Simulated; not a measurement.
# Charge state 0 of F_i (8-fold void) in LiF (Fm-3m)

One charge state (0) of a self-interstitial in LiF (Fm-3m), run in a cell of 54 host atoms with 1 F put in.

Method: plane-wave PAW DFT, PBEsol and HSE06; relaxation and single points of a defect supercell.

### 1. Set-up

The cell holds 55 atoms: 27 Li and 28 F. Its edges and angles: a = 8.499 Å, b = 8.499 Å, c = 8.499 Å, α = 60.0°, β = 60.0°, γ = 60.0°. It derives from LiF (space group Fm-3m). Nearest the centre at fractional (0.083, 0.750, 0.750): F55 at 0.00 Å, Li17 at 1.73 Å, F54 at 1.73 Å, F16 at 1.73 Å, F12 at 1.73 Å, Li5 at 1.73 Å, Li13 at 1.73 Å, Li35 at 1.73 Å.

As a file:

```xyz
55
Lattice="0.0000 6.0099 6.0099 6.0099 0.0000 6.0099 6.0099 6.0099 0.0000" Properties=species:S:1:pos:R:3 pbc="T T T"
Li    0.0000    0.0000    0.0000
F     2.0033    2.0033    2.0033
Li    2.0033    2.0033    0.0000
F     4.0066    4.0066    2.0033
Li    4.0066    4.0066    0.0000
F     6.0099    6.0099    2.0033
Li    2.0033    0.0000    2.0033
F     4.0066    2.0033    4.0066
Li    4.0066    2.0033    2.0033
F     6.0099    4.0066    4.0066
Li    6.0099    4.0066    2.0033
F     8.0132    6.0099    4.0066
Li    4.0066    0.0000    4.0066
F     6.0099    2.0033    6.0099
Li    6.0099    2.0033    4.0066
F     8.0132    4.0066    6.0099
Li    8.0132    4.0066    4.0066
F    10.0165    6.0099    6.0099
Li    0.0000    2.0033    2.0033
F     2.0033    4.0066    4.0066
Li    2.0033    4.0066    2.0033
F     4.0066    6.0099    4.0066
Li    4.0066    6.0099    2.0033
F     6.0099    8.0132    4.0066
Li    2.0033    2.0033    4.0066
F     4.0066    4.0066    6.0099
Li    4.0066    4.0066    4.0066
F     6.0099    6.0099    6.0099
Li    6.0099    6.0099    4.0066
F     8.0132    8.0132    6.0099
Li    4.0066    2.0033    6.0099
F     6.0099    4.0066    8.0132
Li    6.0099    4.0066    6.0099
F     8.0132    6.0099    8.0132
Li    8.0132    6.0099    6.0099
F    10.0165    8.0132    8.0132
Li    0.0000    4.0066    4.0066
F     2.0033    6.0099    6.0099
Li    2.0033    6.0099    4.0066
F     4.0066    8.0132    6.0099
Li    4.0066    8.0132    4.0066
F     6.0099   10.0165    6.0099
Li    2.0033    4.0066    6.0099
F     4.0066    6.0099    8.0132
Li    4.0066    6.0099    6.0099
F     6.0099    8.0132    8.0132
Li    6.0099    8.0132    6.0099
F     8.0132   10.0165    8.0132
Li    4.0066    4.0066    8.0132
F     6.0099    6.0099   10.0165
Li    6.0099    6.0099    8.0132
F     8.0132    8.0132   10.0165
Li    8.0132    8.0132    8.0132
F    10.0165   10.0165   10.0165
F     9.0148    5.0082    5.0082
```

The host's dielectric constants go in as inputs: 2.09 for the electrons alone, 9.46 with the ions, from a response run on this crystal (DFPT, PBEsol) at that run's own cell.

The cell's shortest repeat is 8.5 Å.

The total moment is held at 1 μB.

### 2. Geometry, PBEsol

Random displacements of about 0.05 Å break the site symmetry at the start, so that the relaxation can reach a distorted minimum if there is one. Forces are taken at one point at (¼, ¼, ¼). The electron count is odd, so at least one spin is unpaired; this run locks the moment at 1 μB.

File q0_M1.relax/input.yaml:

```yaml
crystal:
  lattice:
    - [0.0, 2.00329385, 2.00329385]
    - [2.00329385, 0.0, 2.00329385]
    - [2.00329385, 2.00329385, 0.0]
  atoms:
    - { symbol: Li, position: [0.0, 0.0, 0.0] }
    - { symbol: F, position: [0.5, 0.5, 0.5] }
  supercell: [3, 3, 3]
  defects: [{ interstitial: { symbol: F, position: [0.083333, 0.75, 0.75] } }]
basis:
  ecutwfc: 420
  xc_grid: 2
hamiltonian:
  xc: pbesol
  pseudopotentials: { kind: paw, paw: { folder: soft_1 }, xc_functional: pbe }
kpoints:
  mp_grid: { grid: [1, 1, 1], shift: [0.25, 0.25, 0.25] }
magnetization:
  spin_polarized: true
  initial_magnetization: 1
  spin_locking: { lock_magnetization: hard }
scf:
  occupations: { method: fixed }
  max_iter: 100
output:
  forces: true
  charged_corrections:
    epsilon: 2.09
    static_epsilon: 9.46
    defect_position: [0.083333, 0.75, 0.75]
relax:
  f_tol: 0.02
  max_steps: 60
  random_displacement: { amplitude: 0.05, seed: 910 }
checkpoint:
  write: "../q0_M1.relax.run"
  compress: false
  write_wavefunctions: true
  write_every: 100000
```

Run with:

```bash
$ dft run input.yaml --threads 8 --pin off --max-ram 18841MiB --backend cpu --events-out ev --progress --plain --runs-dir out
```

Numbers of over 12 decimals in the logs are rounded to 6 here.

The log of the run:

```text
[... repeated set-up lines and file paths are left out, and long positions are rounded to six places ...]
Engine: dft, aarch64-unknown-linux-gnu
Pseudopotentials: kind: paw
Pseudopotential: Li, paw, valence charge 3, recommended cutoff 420 eV (normal), soft_1/Li.paw
Pseudopotential: F, paw, valence charge 7, recommended cutoff 420 eV (normal), soft_1/F.paw
Functional definition: PBEsol
  exchange = pbesol_x
  correlation = pbesol_c
Crystal: 55 atoms, lattice volume = 434.138 Å³
Basis set: ecut = 420 eV, 8441 PW (Γ), exchange–correlation on 120×120×120 points (8 copies of the dense FFT grid, shifted against one another)
Bands: 194, of which v1, the nominal top of the filled ones, is band 139 counted from 1 (138 counted from 0)
Symmetry: 1 space group operations
k-points: 1
Non-local potential: Li, projectors of the file, l = 0: 3, l = 1: 2, l = 2: 1
Non-local potential: F, projectors of the file, l = 0: 2, l = 1: 2, l = 2: 1
PAW form: soft (Blöchl's): semilocal exchange-correlation on the pseudo side does not see the compensation charge
PAW frozen core: F, regenerated for the run's functional, and the local potential with it (the file was generated under x = pbe(κ = 0.804, μ = 0.219515), c = pbe(β = 0.066725))
PAW one-centre angular grid: Li, 110 points (default); XC on 64 Gauss nodes
PAW one-centre angular grid: F, 110 points (default); XC on 64 Gauss nodes
Initial density: superposition of atomic densities (chi_scale 0.1, normalization cell, long waves kept (reshape's long-wave potential 0.30 eV rms))
Starting moments: Σ|m| = 1 μB on 55 of 55 sites
Initial wavefunctions: pseudopotential atomic-orbital guess
Functional: x = pbesol(κ = 0.804, μ = 0.123457), c = pbesol(β = 0.046)
SCF iter   1: F=—  HF=-27963.868598 eV  |F-HF|=—  |Δ(HF+E_count)|=         —  Δρ=4.13e-2 (↑3.15e-2 ↓4.13e-2)  dr2=1.12e1  dr2_m=1.02e0  M=1.000 μB ∫|m|=1.046 μB  β_m=0.30  ethr=3.10e-3  ⟨swp⟩=5.0  Hψ=1277  notcnv=0  defer=92
preconditioner: auto → Resta (q_TF=auto, 2.531 Å⁻¹)  ε∞=2.8  [insulator: Δε(μ)=0.489 eV  Ē_g=19.648 eV  n_scr=112 (ndim 8)  ℏωp=26.6 eV  f_vac=0.000  ε∞_Penn≈2.8]
spin=Collinear: Resta preconditioning applied to the charge; magnetization (m = ρ↑ − ρ↓) channel mixes plain (no charge-response kernel on spin).
SCF iter   2: F=—  HF=-27964.279664 eV  |F-HF|=—  |Δ(HF+E_count)|=   4.11e-1  Δρ=2.84e-2 (↑2.26e-2 ↓2.84e-2)  dr2=5.11e0  dr2_m=5.55e-1  M=1.000 μB ∫|m|=1.049 μB  β_m=0.58  ethr=3.10e-3  ⟨swp⟩=2.0  Hψ=493  notcnv=0  defer=106
SCF iter   3: F=—  HF=-27965.810691 eV  |F-HF|=—  |Δ(HF+E_count)|=    1.53e0  Δρ=1.73e-2 (↑7.68e-3 ↓1.73e-2)  dr2=1.42e0  dr2_m=1.86e-1  M=1.000 μB ∫|m|=1.061 μB  β_m=0.54  ethr=1.84e-3  ⟨swp⟩=2.0  Hψ=556  notcnv=0  defer=99
SCF iter   4: F=—  HF=-27965.688519 eV  |F-HF|=—  |Δ(HF+E_count)|=   1.22e-1  Δρ=8.95e-3 (↑2.64e-3 ↓8.95e-3)  dr2=2.79e-1  dr2_m=5.98e-2  M=1.000 μB ∫|m|=1.070 μB  β_m=0.46  ethr=5.14e-4  ⟨swp⟩=2.5  Hψ=632  notcnv=0  defer=107
SCF iter   5: F=—  HF=-27965.674830 eV  |F-HF|=—  |Δ(HF+E_count)|=   1.37e-2  Δρ=3.40e-3 (↑1.16e-3 ↓3.40e-3)  dr2=3.23e-2  dr2_m=9.85e-3  M=1.000 μB ∫|m|=1.069 μB  β_m=0.49  ethr=1.01e-4  ⟨swp⟩=2.0  Hψ=520  notcnv=0  defer=107
SCF iter   6: F=—  HF=-27965.681741 eV  |F-HF|=—  |Δ(HF+E_count)|=   6.91e-3  Δρ=1.54e-3 (↑6.88e-4 ↓1.54e-3)  dr2=8.27e-3  dr2_m=2.02e-3  M=1.000 μB ∫|m|=1.069 μB  β_m=0.65  ethr=1.17e-5  ⟨swp⟩=2.0  Hψ=494  notcnv=0  defer=107
SCF iter   7: F=—  HF=-27965.686965 eV  |F-HF|=—  |Δ(HF+E_count)|=   5.22e-3  Δρ=4.80e-4 (↑2.28e-4 ↓4.80e-4)  dr2=9.16e-4  dr2_m=1.53e-4  M=1.000 μB ∫|m|=1.070 μB  β_m=0.60  ethr=2.99e-6  ⟨swp⟩=2.0  Hψ=603  notcnv=0  defer=107
SCF iter   8: F=—  HF=-27965.687123 eV  |F-HF|=—  |Δ(HF+E_count)|=   1.58e-4  Δρ=4.09e-4 (↑6.49e-5 ↓4.09e-4)  dr2=3.18e-4  dr2_m=1.52e-4  M=1.000 μB ∫|m|=1.070 μB  β_m=0.66  ethr=3.31e-7  ⟨swp⟩=2.0  Hψ=518  notcnv=0  defer=107
SCF iter   9: F=—  HF=-27965.687137 eV  |F-HF|=—  |Δ(HF+E_count)|=   1.35e-5  Δρ=2.72e-4 (↑3.42e-5 ↓2.72e-4)  dr2=1.62e-4  dr2_m=6.75e-5  M=1.000 μB ∫|m|=1.070 μB  β_m=0.76  ethr=1.15e-7  ⟨swp⟩=2.0  Hψ=491  notcnv=0  defer=107
SCF iter  10: F=—  HF=-27965.687129 eV  |F-HF|=—  |Δ(HF+E_count)|=   7.72e-6  Δρ=3.19e-5 (↑1.37e-5 ↓3.19e-5)  dr2=3.91e-6  dr2_m=8.25e-7  M=1.000 μB ∫|m|=1.070 μB  β_m=0.66  ethr=3.61e-9  ⟨swp⟩=2.0  Hψ=1081  notcnv=0
SCF iter  11: F=-27965.687128 eV  HF=-27965.687128 eV  |F-HF|=1.79e-8  |Δ(HF+E_count)|=   5.78e-7  Δρ=9.96e-6 (↑3.54e-6 ↓9.96e-6)  dr2=2.01e-7  dr2_m=9.99e-8  M=1.000 μB ∫|m|=1.070 μB  ethr=1.41e-9  ⟨swp⟩=3.0  Hψ=840  notcnv=0
SCF 1 converged in 11 iterations: F = -27965.687128 eV  dr2 = 2.01e-7
  greatest PAW one-centre occupation: 1.000 electrons in one spin orbital (limit 2), on the Li atom at site 4 (counted from 0), in its partial waves of l = 0
relax step   1: F+E_penalty+E_count = -27965.68712832 eV  Δ(F+E_penalty+E_count) = +0.000e0 eV  max|allowed force component| = 5.738e0 eV/Å  Δτ_max = 0.0000 Å  (11 SCF iters, dr2 threshold 1.00e-5 eV, accepted)
[... the SCF cycles and remarks between the steps are left out from here to the last step ...]
relax step   2: F+E_penalty+E_count = -27970.02441426 eV  Δ(F+E_penalty+E_count) = -4.337e0 eV  max|allowed force component| = 2.405e0 eV/Å  Δτ_max = 0.1952 Å  (8 SCF iters, dr2 threshold 1.00e-4 eV, accepted)
relax step   3: F+E_penalty+E_count = -27971.45096016 eV  Δ(F+E_penalty+E_count) = -1.427e0 eV  max|allowed force component| = 1.844e0 eV/Å  Δτ_max = 0.2000 Å  (7 SCF iters, dr2 threshold 1.00e-4 eV, accepted)
relax step   4: F+E_penalty+E_count = -27972.19396817 eV  Δ(F+E_penalty+E_count) = -7.430e-1 eV  max|allowed force component| = 1.084e0 eV/Å  Δτ_max = 0.1948 Å  (7 SCF iters, dr2 threshold 1.00e-4 eV, accepted)
relax step   5: F+E_penalty+E_count = -27972.42717642 eV  Δ(F+E_penalty+E_count) = -2.332e-1 eV  max|allowed force component| = 3.817e-1 eV/Å  Δτ_max = 0.2000 Å  (6 SCF iters, dr2 threshold 1.00e-4 eV, accepted)
relax step   6: F+E_penalty+E_count = -27972.50508241 eV  Δ(F+E_penalty+E_count) = -7.791e-2 eV  max|allowed force component| = 1.212e-1 eV/Å  Δτ_max = 0.2000 Å  (8 SCF iters, dr2 threshold 1.81e-5 eV, accepted)
relax step   7: F+E_penalty+E_count = -27972.57757598 eV  Δ(F+E_penalty+E_count) = -7.249e-2 eV  max|allowed force component| = 2.135e-1 eV/Å  Δτ_max = 0.2000 Å  (9 SCF iters, dr2 threshold 1.48e-6 eV, accepted)
relax step   8: F+E_penalty+E_count = -27972.65741248 eV  Δ(F+E_penalty+E_count) = -7.984e-2 eV  max|allowed force component| = 1.489e-1 eV/Å  Δτ_max = 0.2000 Å  (8 SCF iters, dr2 threshold 4.59e-6 eV, accepted)
relax step   9: F+E_penalty+E_count = -27972.68096684 eV  Δ(F+E_penalty+E_count) = -2.355e-2 eV  max|allowed force component| = 2.304e-2 eV/Å  Δτ_max = 0.1092 Å  (7 SCF iters, dr2 threshold 1.08e-5 eV, accepted)
SCF iter   1: F=—  HF=-27972.680000 eV  |F-HF|=—  |Δ(HF+E_count)|=         —  Δρ=1.08e-3 (↑6.14e-4 ↓1.08e-3)  dr2=1.99e-3  dr2_m=1.85e-3  M=1.000 μB ∫|m|=1.111 μB  β_m=0.30  ethr=6.33e-6  ⟨swp⟩=5.0  Hψ=755  notcnv=0  defer=107
SCF iter   2: F=—  HF=-27972.680714 eV  |F-HF|=—  |Δ(HF+E_count)|=   7.15e-4  Δρ=7.38e-4 (↑4.50e-4 ↓7.38e-4)  dr2=8.48e-4  dr2_m=9.16e-4  M=1.000 μB ∫|m|=1.111 μB  β_m=0.58  ethr=7.19e-7  ⟨swp⟩=2.0  Hψ=489  notcnv=0  defer=107
SCF iter   3: F=—  HF=-27972.681620 eV  |F-HF|=—  |Δ(HF+E_count)|=   9.05e-4  Δρ=3.57e-4 (↑1.49e-4 ↓3.57e-4)  dr2=6.64e-4  dr2_m=9.42e-5  M=1.000 μB ∫|m|=1.111 μB  β_m=0.49  ethr=3.06e-7  ⟨swp⟩=2.5  Hψ=573  notcnv=0  defer=93
SCF iter   4: F=—  HF=-27972.681543 eV  |F-HF|=—  |Δ(HF+E_count)|=   7.69e-5  Δρ=3.46e-5 (↑2.39e-5 ↓3.46e-5)  dr2=7.27e-6  dr2_m=6.99e-7  M=1.000 μB ∫|m|=1.110 μB  β_m=0.61  ethr=2.40e-7  ⟨swp⟩=2.0  Hψ=519  notcnv=0  defer=93
SCF iter   5: F=—  HF=-27972.682128 eV  |F-HF|=—  |Δ(HF+E_count)|=   5.86e-4  Δρ=1.90e-5 (↑1.14e-5 ↓1.90e-5)  dr2=2.34e-6  dr2_m=1.92e-7  M=1.000 μB ∫|m|=1.110 μB  β_m=0.63  ethr=2.62e-9  ⟨swp⟩=2.0  Hψ=518  notcnv=0  defer=93
SCF iter   6: F=—  HF=-27972.682129 eV  |F-HF|=—  |Δ(HF+E_count)|=   4.07e-7  Δρ=9.17e-6 (↑4.87e-6 ↓9.17e-6)  dr2=5.42e-7  dr2_m=3.94e-8  M=1.000 μB ∫|m|=1.111 μB  β_m=0.55  ethr=8.44e-10  ⟨swp⟩=2.0  Hψ=570  notcnv=0  defer=93
iter 7 did not close the SCF: its close was put off for a magnetic moment that had not settled (scf_convergence_deferred on its scf_iter line)
SCF iter   7: F=-27972.682129 eV  HF=-27972.682129 eV  |F-HF|=7.09e-9  |Δ(HF+E_count)|=   2.95e-8  Δρ=2.15e-6 (↑1.95e-6 ↓2.15e-6)  dr2=3.86e-8  dr2_m=2.80e-9  M=1.000 μB ∫|m|=1.110 μB  β_m=0.64  ethr=3.61e-11  ⟨swp⟩=2.0  Hψ=1191  notcnv=0
SCF iter   8: F=-27972.682129 eV  HF=-27972.682129 eV  |F-HF|=7.97e-10  |Δ(HF+E_count)|=   1.56e-8  Δρ=8.61e-7 (↑7.56e-7 ↓8.61e-7)  dr2=6.24e-9  dr2_m=3.85e-10  M=1.000 μB ∫|m|=1.110 μB  ethr=1.39e-11  ⟨swp⟩=1.0  Hψ=967  notcnv=0
SCF 10 converged in 8 iterations: F = -27972.682129 eV  dr2 = 6.24e-9
relax step  10: F+E_penalty+E_count = -27972.68212882 eV  Δ(F+E_penalty+E_count) = -1.162e-3 eV  max|allowed force component| = 5.025e-3 eV/Å  Δτ_max = 0.0150 Å  (8 SCF iters, accepted)
NSCF: frozen V_eff on 1 k-points
the band table was solved once a step of the walk had ended and its energy, with any forces and stress, was formed, with the checks that follow a solve (1834 applications of the Hamiltonian). They found nothing against the state; [...]
SCF converged after 8 iterations
Stability checked in part: among states of this total moment the steps that led to this state did not find it unstable. No probe was made; neither looks for a lower state of another moment (fixed_total_moment; see scf.lower_state_search)
Magnetization: 1.0000 μB (139.0000 up, 138.0000 down)
Absolute magnetization: 1.1121 μB (∫|ρ↑−ρ↓|, with the PAW one-centre terms)
Spin contamination: 0.0019 ħ² per cell (⟨S²⟩ above its minimum at these occupations)
Per-site moments (μB) at R_I (Å): [(-4.468216887899074e-6, 0.803677), (-0.000193341, 0.804048), (-1.6624632057701575e-6, 0.804048), [... 52 left out ...]
Free energy (F): -27972.682129 eV
Harris-Foulkes:  -27972.682129 eV  (|F-HF|=7.97e-10)
Internal energy: -27972.682129 eV  (E = F + TS)
E sigma→0 (E₀):  -27972.682129 eV
Fermi energy:    2.469286 (↑ 2.469286, ↓ 1.426153) eV
--- Per-component energies (eV) ---
  E_band       = -3139.962925
  E_kinetic    = 6028.657381
  E_local      = -17936.472789  (includes V_loc(G=0)·N_el)
  E_nonlocal   = 1931.433581
  E_hartree    = 6208.769355
  E_xc         = -2395.089287
  E_vxc        = -3094.219855  (∫ρ·V_xc dr)
  E_paw        = -6163.591898  (= ΣΔE_a)
  E_vpaw       = -2486.926753  (= ΣTr[D̂ρ^β])
  E_aug_tail   = 0.027112  (compensation charges beyond the density's cutoff)
  E_ewald      = -15647.603978
  E_core_change = 1.188395  (= ΣΔE_core)
  E_smearing   = -0.000000  (= −TS)
  E_closure    = 0.000000  (closes the sum)
  Σ components = -27972.682129   (vs F -27972.682129, Δ=0.00e0)
--- Forces (eV/Å), atoms counted from 1 ---
  atom   1  Li    -0.00018351     0.00096610    -0.00014122
  atom   2  F     -0.00049770    -0.00053354     0.00088882
  [... 2 atoms left out ...]
  atom   5  Li    -0.00064938     0.00141789     0.00234653
  [... 6 atoms left out ...]
  atom  12  F      0.00068738    -0.00122409     0.00096477
  atom  13  Li     0.00248723     0.00324271     0.00242514
  [... 2 atoms left out ...]
  atom  16  F      0.00167561     0.00047792    -0.00110847
  atom  17  Li    -0.00244210    -0.00319662     0.00132510
  atom  18  F     -0.00011245    -0.00250430    -0.00145566
  [... 16 atoms left out ...]
  atom  35  Li     0.00141199     0.00032650     0.00247879
  [... 12 atoms left out ...]
  atom  48  F     -0.00043079    -0.00036250     0.00040087
  [... 5 atoms left out ...]
  atom  54  F     -0.00033849     0.00129773     0.00150782
  atom  55  F      0.00502475    -0.00391053    -0.00108950
  max |Σ_I F_I| component: 3.16e-5 eV/Å
--- Band table (eV) ---
  k-point 0 ↑: bands = ["-39.1480", "-39.1457", "-39.1397", "-39.0653", [... 186 left out ...] "19.1596", "19.2986", "19.3171", "19.5018"]
  k-point 0 ↓: bands = ["-39.1494", "-39.1472", "-39.1397", "-39.0653", [... 186 left out ...] "19.1602", "19.3075", "19.3253", "19.5057"]
--- Relaxed structure (10 steps of the walk, 10 accepted, 0 SCFs on fresh bases) ---
  F+E_penalty+E_count = -27972.68212882 eV   max|allowed force component| = 5.025e-3 eV/Å
  atoms:
    - { symbol: Li, position: [0.010198, -0.000261, -0.002707] }
    - { symbol: F, position: [0.170622, 0.163453, 0.169561] }
    [... 2 atoms left out ...]
    - { symbol: Li, position: [-0.005985, -0.013096, 0.676289] }
    [... 6 atoms left out ...]
    - { symbol: F, position: [0.189823, 0.479176, 0.832496] }
    - { symbol: Li, position: [0.016735, 0.652482, 0.023293] }
    [... 2 atoms left out ...]
    - { symbol: F, position: [0.175003, 0.828614, 0.493024] }
    - { symbol: Li, position: [0.016466, 0.652141, 0.641761] }
    - { symbol: F, position: [0.175121, 0.828532, 0.837472] }
    [... 16 atoms left out ...]
    - { symbol: Li, position: [0.336223, 0.661274, 0.668191] }
    [... 12 atoms left out ...]
    - { symbol: F, position: [0.840495, 0.493992, 0.827509] }
    [... 5 atoms left out ...]
    - { symbol: F, position: [0.707231, 0.961505, 0.832623] }
    - { symbol: F, position: [-0.066476, 0.735730, 0.832343] }
```

It took 38 s on 8 threads of Arm Neoverse V2, shared host; peak memory 1.3 GiB; 4.6 min of CPU time.

Step by step:

| step | energy less that of the first step (eV) | largest force component (eV/Å) |
| --- | --- | --- |
| 1 | 0.0000 | 5.7384 |
| 2 | -4.3373 | 2.4048 |
| 3 | -5.7638 | 1.8440 |
| 4 | -6.5068 | 1.0844 |
| 5 | -6.7400 | 0.3817 |
| 6 | -6.8180 | 0.1212 |
| 7 | -6.8904 | 0.2135 |
| 8 | -6.9703 | 0.1489 |
| 9 | -6.9938 | 0.0230 |
| 10 | -6.9950 | 0.0050 |

The atoms that moved most (Å, from the sites as typed, ahead of the random displacement, the mean shift of all atoms taken out):

| atom | dx | dy | dz | length |
| --- | --- | --- | --- | --- |
| F55 | 0.408 | -0.408 | -0.982 | 1.139 |
| F54 | 0.765 | -0.765 | 0.016 | 1.082 |
| F24 | 0.221 | -0.221 | 0.018 | 0.314 |
| Li37 | 0.223 | 0.196 | 0.023 | 0.298 |
| Li41 | -0.196 | -0.223 | 0.017 | 0.297 |
| Li17 | -0.238 | -0.054 | 0.016 | 0.244 |
| Li13 | 0.054 | 0.238 | 0.019 | 0.244 |
| F12 | -0.131 | 0.131 | 0.018 | 0.186 |

The largest force component ends at 0.0050 eV/Å, within the tolerance of 0.02 eV/Å. The energy fell by 7.00 eV, counted from the randomly displaced start.

Neighbours of F55 at the end:

| atom | distance (Å) |
| --- | --- |
| Li17 | 1.770 |
| Li13 | 1.770 |
| F54 | 1.921 |
| Li5 | 2.041 |
| Li49 | 2.042 |
| F12 | 2.179 |
| F16 | 2.565 |
| F18 | 2.566 |
| F44 | 2.566 |
| F48 | 2.567 |

(Continued in part 2 of 3.)

[Logs are printed without paths, hosts, clocks, repeated set-up lines and the standing remarks that a program may print on its own settings, such as how far it seeks lower states.]

[Hosts, paths, dates, database ids (printed as entryN), source tags and the programs' standing remarks are cut or masked in the printed files.]

[A defect's name tells the site on which it was built; relaxed atoms can leave that site.]

[For some hosts the program warned that the k-mesh of the response run may be too coarse for force constants and the static dielectric constant; such warnings are not shown here.]
